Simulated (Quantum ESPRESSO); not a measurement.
Records of electronic-structure calculations.

## How RbCl (Pm-3m) screens a charge (Quantum ESPRESSO)

It takes space group Pm-3m (No. 221, cubic). Conventional cell: a = 3.885 Å, b = 3.885 Å, c = 3.885 Å, α = 90.00°, β = 90.00°, γ = 90.00°. Rb has 8 Cl at 3.36 Å nearest. Nearest to Cl lie 8 Rb at 3.36 Å. Farther neighbours and most contacts between anions are not listed.

```xyz
2
Lattice="3.8853 0.0000 0.0000 0.0000 3.8853 0.0000 0.0000 0.0000 3.8853" Properties=species:S:1:pos:R:3 pbc="T T T"
Rb    0.0000    0.0000    0.0000
Cl    1.9426    1.9426    1.9426
```

| Item | Value |
| --- | --- |
| method | Quantum ESPRESSO plane-wave DFT, PBEsol, GBRV 1.5 PBEsol potentials; DFPT dielectric tensors, Born charges and zone-centre modes of the host (and 1 further level or step) |
| program | Quantum ESPRESSO 7.5 |
| settings of one run | pp set GBRV 1.5 PBEsol, k points 6x6x6 Gamma-centred, cutoff 544.228 eV, 12 bands, potential files Rb: rb_pbesol_v1.uspp.F.UPF, Cl: cl_pbesol_v1.4.uspp.F.UPF, valence Rb: 9.0, Cl: 7.0 e, potential kinds Rb: us, Cl: us, cell from relaxed with Quantum ESPRESSO at this level in an earlier run |
| cost | 2 runs, 59 s in all on 4 MPI ranks of Intel Xeon 6975P-C (Granite Rapids), shared host (the runs of this entry) |
| electronic dielectric constant, mean | 2.75 |
| static dielectric constant, mean | 7.87 |
| lowest optical mode | 100 cm⁻¹ |
| highest optical mode without the long-range field | 100 cm⁻¹ |

The electrons alone screen by 2.75 on average and the ions raise this to 7.87, so the ions give 65 % of the static constant. All optical modes are real, so the cell is stable against zone-centre distortions; other wavevectors weren't tested.

[Logs are printed without paths, hosts, clocks, repeated set-up lines and the standing remarks that a program may print on its own settings, such as how far it seeks lower states.]

[Hosts, paths, dates, database ids (printed as entryN), source tags and the programs' standing remarks are cut or masked in the printed files.]
